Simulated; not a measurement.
# The antisite Zn_S in ZnS (F-43m) at charge −2, part 2 of 2

How does the lattice of ZnS (F-43m) respond to Zn_S at charge −2, and which states lie at the filling edge? The model is a cell of 54 host atoms with 1 S taken out and 1 Zn put in.

Plane-wave PAW DFT, r2SCAN; relaxation and single points of a defect supercell at fixed charge in a uniform background.

So far: Starting point; Relaxation, r2SCAN.

## (2) Relaxation, r2SCAN (continued)

Level of this step: plane-wave PAW DFT, r2SCAN; relaxation of all atoms of a defect supercell at fixed charge in a uniform background; PAW set soft_1.

Step by step:

```
step  energy less that of the first step (eV)  largest force component (eV/Å)
   1                                   0.0000                          0.8853
   2                                  -0.6555                          0.5161
   3                                  -1.1778                          0.5775
   4                                  -1.4378                          0.3440
   5                                  -1.5188                          0.2094
   6                                  -1.5818                          0.1410
   7                                  -1.6550                          0.1819
   8                                  -1.7072                          0.2198
   9                                  -1.7391                          0.0854
  10                                  -1.7470                          0.1278
  11                                  -1.7611                          0.0689
  12                                  -1.7466                          0.1484
  13                                  -1.7729                          0.0483
  14                                  -1.7796                          0.0481
  15                                  -1.7817                          0.0932
  16                                  -1.7357                          0.3169
  17                                  -1.7870                          0.0560
  18                                  -1.7824                          0.1479
  19                                  -1.7888                          0.0201
  20                                  -1.7833                          0.0829
  21                                  -1.7893                          0.0137
```

Relaxation steps 12, 16, 18, 20 were tried and not accepted.

The atoms that moved most (Å, from the sites as typed, ahead of the random displacement, the mean shift of all atoms taken out):

```
atom      dx      dy      dz  length
Zn33  -0.417   0.596  -0.748   1.044
Zn29  -0.292  -0.217   0.356   0.509
Zn10   0.336   0.107  -0.089   0.364
  S6  -0.069  -0.183   0.177   0.264
Zn35  -0.060   0.199  -0.013   0.208
 S22  -0.079   0.125   0.123   0.192
Zn19   0.168  -0.059   0.030   0.180
 S12   0.145   0.087   0.017   0.170
```

The largest force component ends at 0.0137 eV/Å, within the tolerance of 0.02 eV/Å. The energy fell by 1.79 eV, counted from the randomly displaced start.

Neighbours of Zn10 at the end:

```
atom  distance (Å)
Zn35         2.237
Zn17         2.237
Zn33         2.371
Zn29         2.401
  S6         3.442
 S48         3.608
 S16         3.632
 S12         3.666
```

## (3) Levels and charges at this geometry

The relaxed structure is kept and the sampling changed to a 2×2×2 shifted mesh. This run also reports how far each state near the gap is spread.

The sampling is now a 2×2×2 shifted mesh.

Contents of qm2.point/input.yaml:

```yaml
crystal:
  checkpoint: "../qm2.relax.run"
  host: checkpoint
total_charge: -2
basis:
  ecutwfc: 500
  xc_grid: 2
hamiltonian:
  xc: r2scan
  pseudopotentials: { kind: paw, paw: { folder: soft_1 } }
kpoints:
  mp_grid: { grid: [2, 2, 2], shift: [0.5, 0.5, 0.5] }
scf:
  occupations: { method: fermi_dirac, width: 0.01 }
  max_iter: 80
output:
  forces: true
  eigenvalues: true
  charged_corrections:
    epsilon: 6.09
    static_epsilon: 9.21
    defect_position: [0.25, 0.583333, 0.583333]
  eigenstates: { localisation: true }
  populations: true
  band_densities: [{ bands: [v1, v1] }, { bands: [c1, c1] }]
  write_density: true
  write_potential: true
  volumetric_format: npy
  elf: true
checkpoint:
  read: "../qm2.relax.run"
  write: "../qm2.point.run"
  compress: false
  write_wavefunctions: false
  write_every: 100000
```

Command:

```sh
dft run input.yaml --threads 4 --pin off --max-ram 15073MiB --backend cpu --events-out ev --progress --plain --runs-dir out
```

Numbers of over 12 decimals in the logs are rounded to 6 here.

Output:

```text
[...]
crystal.checkpoint: the structure is that of <dir>, a `relax` run, at its step 21: its result, under r2scan at a charge of -2 e; 54 atoms read, 0 with a starting moment; crystal.structure_sha256 for this input is
[...]
Crystal: 54 atoms, lattice volume = 1057.178 Å³
Basis set: ecut = 500 eV, 26813 PW (Γ), exchange–correlation on 180×180×180 points (8 copies of the dense FFT grid, shifted against one another)
Bands: 301, of which v1, the nominal top of the filled ones, is band 247 counted from 1 (246 counted from 0)
Symmetry: 1 space group operations
[...]
k-points: 4 of 8 (time reversal used)
[...]
Stability of the state it starts from, as read at its close in the unpolarized treatment: not read negative (Ritz values of 1 − χ₀K, real part plus size of imaginary part, from 0.98 to 1.0, by its mixing steps under no symmetry)
[...]
SCF iter   9: F=-116701.898053 eV  HF=-116701.898053 eV  |F-HF|=5.97e-9  |Δ(HF+E_count)|=   8.61e-9  Δρ=1.48e-6  dr2=2.11e-8  dr2_τ=3.60e-10  ethr=2.02e-11  ⟨swp⟩=23.0  Hψ=12297  notcnv=0
SCF 1 converged in 9 iterations: F = -116701.898053 eV  dr2 = 2.11e-8
[...]
SCF converged after 9 iterations
Free energy (F): -116701.898053 eV
[...]
Internal energy: -116701.898053 eV  (E = F + TS)
E sigma→0 (E₀):  -116701.898053 eV
Fermi energy:    8.286558 eV
[...]
--- Forces (eV/Å), atoms counted from 1 ---
  atom   1  Zn     0.03063319     0.01747835     0.02136666
  atom   2  S     -0.01610792    -0.01165116    -0.01004368
  [... 3 atoms left out ...]
  atom   6  S     -0.03743191     0.03196653    -0.01435609
  [... 1 atom left out ...]
  atom   8  S     -0.05133921    -0.05524449    -0.00023563
  [... 1 atom left out ...]
  atom  10  Zn     0.01850941     0.05276886     0.03131053
  [... 3 atoms left out ...]
  atom  14  S     -0.02435123     0.00023455    -0.02130625
  [... 1 atom left out ...]
  atom  16  S     -0.01397998    -0.00231124    -0.00612009
  atom  17  Zn     0.08097285    -0.02120713    -0.01637867
  [... 8 atoms left out ...]
  atom  26  S     -0.07540300    -0.03940673    -0.09380807
  [... 2 atoms left out ...]
  atom  29  Zn     0.07954301     0.06735003     0.02274505
  [... 3 atoms left out ...]
  atom  33  Zn     0.08283565     0.00226238     0.06232476
  [... 1 atom left out ...]
  atom  35  Zn     0.01050584     0.02219072    -0.02192951
  [... 19 atoms left out ...]
  max |Σ_I F_I| component: 8.05e-4 eV/Å
--- Charged-cell corrections in eV (Makov–Payne, q = -2.000 e, ε = 6.090 of the electrons, 9.210 with the ions) ---
[...]
E_corr1          = +1.340772  (monopole, q²α_M/2εL)
  F Makov-Payne    = n/a  (the rows are of the electrons' constant alone; dft place-levels tells what screens the charge)
[...]
--- Band table (eV) ---
[...]
[... further k-points left out ...]
--- Löwdin populations: 54 sites ---
  site symbol       q [e]
     0     Zn     10.6839
     1      S      7.1508
  [... 3 atoms left out ...]
     5      S      7.1394
  [... 1 atom left out ...]
     7      S      7.1623
  [... 1 atom left out ...]
     9     Zn     11.4892
  [... 3 atoms left out ...]
    13      S      7.1473
  [... 1 atom left out ...]
    15      S      7.1638
    16     Zn     11.1552
  [... 8 atoms left out ...]
    25      S      7.1547
  [... 2 atoms left out ...]
    28     Zn     11.0123
  [... 3 atoms left out ...]
    32     Zn     11.1337
  [... 1 atom left out ...]
    34     Zn     11.1477
  [... 19 atoms left out ...]
  spilling = 0.012656 (of n_electrons = 494.000000)
--- Band densities, each state counted as filled ---
  window                                       electrons  max residual (eV)  cut levels
  bands: [v1, v1]                               2.000000             2.9e-9           0
  bands: [c1, c1]                               2.000000             1.8e-4           0
```

Run time: 3.2 min. Hardware: 4 threads of Arm Neoverse V2, shared host; peak memory 7.2 GiB; 12 min of CPU time.

Under r2SCAN at a 2×2×2 shifted mesh the largest force component on this structure is 0.11 eV/Å, so it isn't at rest in these settings.

States next to the filling edge at the first k-point, on the run's own zero (eigenstates.tsv). The participation number counts the atoms that a state is spread over, of 54; bands count from 0.

```
spin  band  energy (eV)  occupation  participation  largest share on  share
both   241        5.067        2.00           33.8               S52   0.06
both   242        5.135        2.00           19.3               S14   0.16
both   243        5.372        2.00           37.7               S16   0.05
both   244        5.404        2.00           35.4               S14   0.06
both   245        7.327        2.00           10.2              Zn10   0.20
both   246        7.995        2.00            8.0              Zn10   0.23
both   247        8.756        0.00           48.5              Zn43   0.04
both   248        9.149        0.00           10.2              Zn10   0.22
both   249        9.355        0.00           41.8              Zn33   0.07
both   250        9.461        0.00           42.3              Zn33   0.07
both   251        9.662        0.00           37.0              Zn41   0.06
```

Under r2SCAN at the first k-point of a 2×2×2 shifted mesh, the highest filled state is spread over 8 of 54 atoms, and the lowest empty one, 0.76 eV above it, is spread over 49 of 54 atoms.

Valence electrons by atom (Löwdin), nearest atoms first, with the excess over far atoms of the same element, which can also hold differences between inequivalent host sites (the log counts sites from 0):

```
atom  distance from the centre (Å)  electrons  excess
Zn10                          0.36     11.489   0.805
Zn33                          2.01     11.134   0.450
Zn29                          2.23     11.012   0.328
Zn17                          2.38     11.155   0.471
Zn35                          2.41     11.148   0.464
  S6                          3.56      7.139  -0.014
 S14                          3.75      7.147  -0.006
 S26                          3.76      7.155   0.001
```

Smooth density of the highest filled band in the ac plane at fractional y = 0.583, through the centre, with atoms of S and Zn within 0.45 Å of it.

Values in Å⁻³, 13 rows by 16 columns, each cell a mean:
```
0.00 0.00 0.00 0.01 0.01 0.00 0.00 0.00 0.00 0.00 0.00 0.00 0.00 0.01 0.00 0.00
0.00 0.00 0.00 0.01 0.02 0.01 0.00 0.00 0.00 0.00 0.00 0.00 0.00 0.00 0.01 0.01
0.00 0.00 0.00 0.01 0.01 0.01 0.00 0.00 0.00 0.00 0.00 0.00 0.00 0.00 0.00 0.00
0.03 0.04 0.01 0.02 0.07 0.04 0.01 0.00 0.00 0.00 0.00 0.00 0.00 0.00 0.00 0.01
0.03 0.08 0.07 0.06 0.08 0.11 0.05 0.01 0.02 0.01 0.01 0.01 0.01 0.01 0.02 0.01
0.01 0.04 0.07 0.05 0.02 0.06 0.06 0.02 0.02 0.02 0.03 0.02 0.01 0.03 0.02 0.03
0.00 0.00 0.02 0.03 0.01 0.01 0.02 0.01 0.00 0.01 0.00 0.01 0.00 0.01 0.01 0.00
0.00 0.00 0.00 0.01 0.01 0.01 0.00 0.00 0.00 0.00 0.00 0.00 0.00 0.00 0.00 0.00
0.00 0.00 0.00 0.01 0.00 0.01 0.00 0.00 0.00 0.00 0.00 0.00 0.00 0.00 0.00 0.00
0.00 0.00 0.00 0.00 0.01 0.00 0.00 0.00 0.00 0.00 0.00 0.00 0.00 0.00 0.00 0.00
0.00 0.00 0.00 0.01 0.01 0.00 0.00 0.00 0.00 0.00 0.00 0.00 0.00 0.00 0.00 0.00
0.00 0.00 0.00 0.00 0.00 0.00 0.00 0.00 0.00 0.00 0.00 0.00 0.00 0.00 0.00 0.00
0.00 0.00 0.00 0.01 0.01 0.00 0.00 0.00 0.00 0.00 0.00 0.00 0.00 0.01 0.00 0.00
```
Columns run along a (11.4 Å), rows up along c (11.4 Å). Atoms in or near the plane, at fractional coordinates: S at (0.24, 0.25), Zn at (0.23, 0.62), S at (0.25, 0.93), S at (0.58, 0.26), S at (0.60, 0.58), S at (0.58, 0.92), Zn at (0.35, 0.39), S at (0.92, 0.25), S at (0.91, 0.58), S at (0.90, 0.92).

Smooth density of the lowest empty band in the ac plane at fractional y = 0.583, through the centre, with atoms of S and Zn within 0.45 Å of it.

Ten steps, logarithmic in the rise over the least value, from '0' (0.01 × 1e-2 Å⁻³) to '9' (8.71 × 1e-2 Å⁻³), each cell a mean:
```
01110133432111002333101222454321
11110133232000013323310111244343
31111124432100001333320000035565
22232212321000000122210000013454
23444432110000000000000000000111
45566654321111100000000000000123
45677776432111100000011100000123
44667776432220000000110000011013
23456579703321001212211000112221
11334338834443201322332101232232
10112234556654311232332101234233
10012356778765421012221000123321
00001356888876531000000000001110
11000246777787531000010000000111
22110014568976531100111100000011
12111232345765423432011110011001
11100245532454325654101100122210
00111233553112125643422110133222
10012355444210013544653211023322
10001245531110001223554321001232
00000123431000000001344432100000
00000012222110000001234432211000
11100011222211000000233433321111
11100123322211001210023333443100
```
Columns run along a (11.4 Å), rows up along c (11.4 Å). Atoms in or near the plane, at fractional coordinates: S at (0.24, 0.25), Zn at (0.23, 0.62), S at (0.25, 0.93), S at (0.58, 0.26), S at (0.60, 0.58), S at (0.58, 0.92), Zn at (0.35, 0.39), S at (0.92, 0.25), S at (0.91, 0.58), S at (0.90, 0.92).

Valence density in the ac plane at fractional y = 0.583, through the centre, with atoms of S and Zn within 0.45 Å of it. It is the smooth field of the valence electrons, not physical close to the nuclei.

Ten steps, logarithmic in the rise over the least value, from '_' (0 e/Å³) to '@' (23 e/Å³), each cell a mean:
```
........::----------::........::--------::........::----------::
....____..::--::::----....__....----::::--::..____..::--::::----
::..______..::--------::..______::----------..______..::--------
::..__________..::----::..________..::----::..________..::------
..______________....::....__________....::::..____________....::
....____________....::::..____________........______________....
....................::==--::..__..........::::....__________....
::::::..::--++++--::::--==--::..::::::::..::::::....::::::::....
........::--%%@@%%==::::::::::::----------::......::----------::
..........::++@@@@++::..........::--::::----::......::--::::----
::..______..::--====::..________..::--------::..____..----::----
::..__________..::::....__________..::------::..______..::------
....__________....::::..______________..::::....__________..::::
....__________..::==**++::..__________..........____________....
::::....__......::==%%@@**::..............::::....__________..::
::::::..::::::::::::++##**--::::::::::::..::::::....::::::::....
........::----------::::--::::::--------::::........::--------::
::..__....----::::--::....__....----::::--::..____..::----::----
::..______::----------..________::----------..______..::--------
::..________..::------..__________..::----::..________..::------
::..__________....::::..____________....::::..____________..::::
....____________..........____________........______________....
::::................::::..................::::..................
::::::..::::----::::..::::....::::::::::..::::::....::::::::....
```
Columns run along a (11.4 Å), rows up along c (11.4 Å). Atoms in or near the plane, at fractional coordinates: S at (0.24, 0.25), Zn at (0.23, 0.62), S at (0.25, 0.93), S at (0.58, 0.26), S at (0.60, 0.58), S at (0.58, 0.92), Zn at (0.35, 0.39), S at (0.92, 0.25), S at (0.91, 0.58), S at (0.90, 0.92).

From the caveats of place-levels on the r2SCAN run of this state at a 2×2×2 shifted mesh, each cut to its opening words:

- charge −2: it parts from the run that its charge is read beside by 2 carriers, of which the mean alone is read, by its potential at epsilon 6.09, taken for that of held [...]
- charge −2: a band-filling correction moves a carrier to the host's band edge, which changes its energy by -0.255 eV
- charge −2: its alignment with the host at atomic sites is doubtful: the mean over the far sites moves by +0.1168 eV from their farther parts to their nearer, more than [...]

## (4) Outcome

```yaml
charge: −2
total_moment: none, the run has no spin polarisation
energy_gained_in_the_first_finished_relaxation_of_this_state_as_set_up: 1.79 eV, from the randomly displaced start
largest_displacement_from_the_ideal_sites: 1.04 Å
neighbours_of_zn10: Zn 2.24, Zn 2.24, Zn 2.37, Zn 2.40, S 3.44, S 3.61, S 3.63, S 3.67 Å
move_of_zn10_off_its_site: 0.36 Å
highest_filled_state_at_the_first_k_point: spread over 8 of 54 atoms
lowest_empty_state_at_the_first_k_point: 0.76 eV above it, spread over 49 of 54 atoms
```

What this shows: At charge −2 the cell relaxes by 1.79 eV from its start (a figure that depends in part on that start) in its first finished relaxation; after the last one (r2SCAN) atoms stand up to 1.04 Å from the ideal sites; at the first k-point the highest filled state is spread over 8 of 54 atoms and the lowest empty one lies 0.76 eV above it. place-levels (r2SCAN) holds charge −2 at 0 μB (lowest) and 2 μB (0.19 eV over the lowest), and puts (−1/−2) at 2.93 eV (with band filling) above the valence top, with a gap of 2.70 eV. The energy fell by 1.789 eV from the randomly displaced start; against the sites as typed, Zn33 ends farthest off, by 1.04 Å, once the mean shift is taken out. Against a neutral run at the same places, place-levels reads the difference in charge as narrow (1.57 Å where it is widest against the cell, wide from 1.62 Å); the carrier so read can be that of either run. Under r2SCAN at a 2×2×2 shifted mesh, the place-levels run that reads this state adds a band-filling term of -0.26 eV, which it does where it finds carriers beyond a band edge of the host. Limits: r2SCAN makes the gap too small and tends to spread out bound carriers; force components of up to 0.11 eV/Å remain in a run at the final settings.

[Logs are printed without paths, hosts, clocks, repeated set-up lines and the standing remarks that a program may print on its own settings, such as how far it seeks lower states.]

[Hosts, paths, dates, database ids (printed as entryN), source tags and the programs' standing remarks are cut or masked in the printed files.]

[A defect's name tells the site on which it was built; relaxed atoms can leave that site.]

[For some hosts the program warned that the k-mesh of the response run may be too coarse for force constants and the static dielectric constant; such warnings are not shown here.]
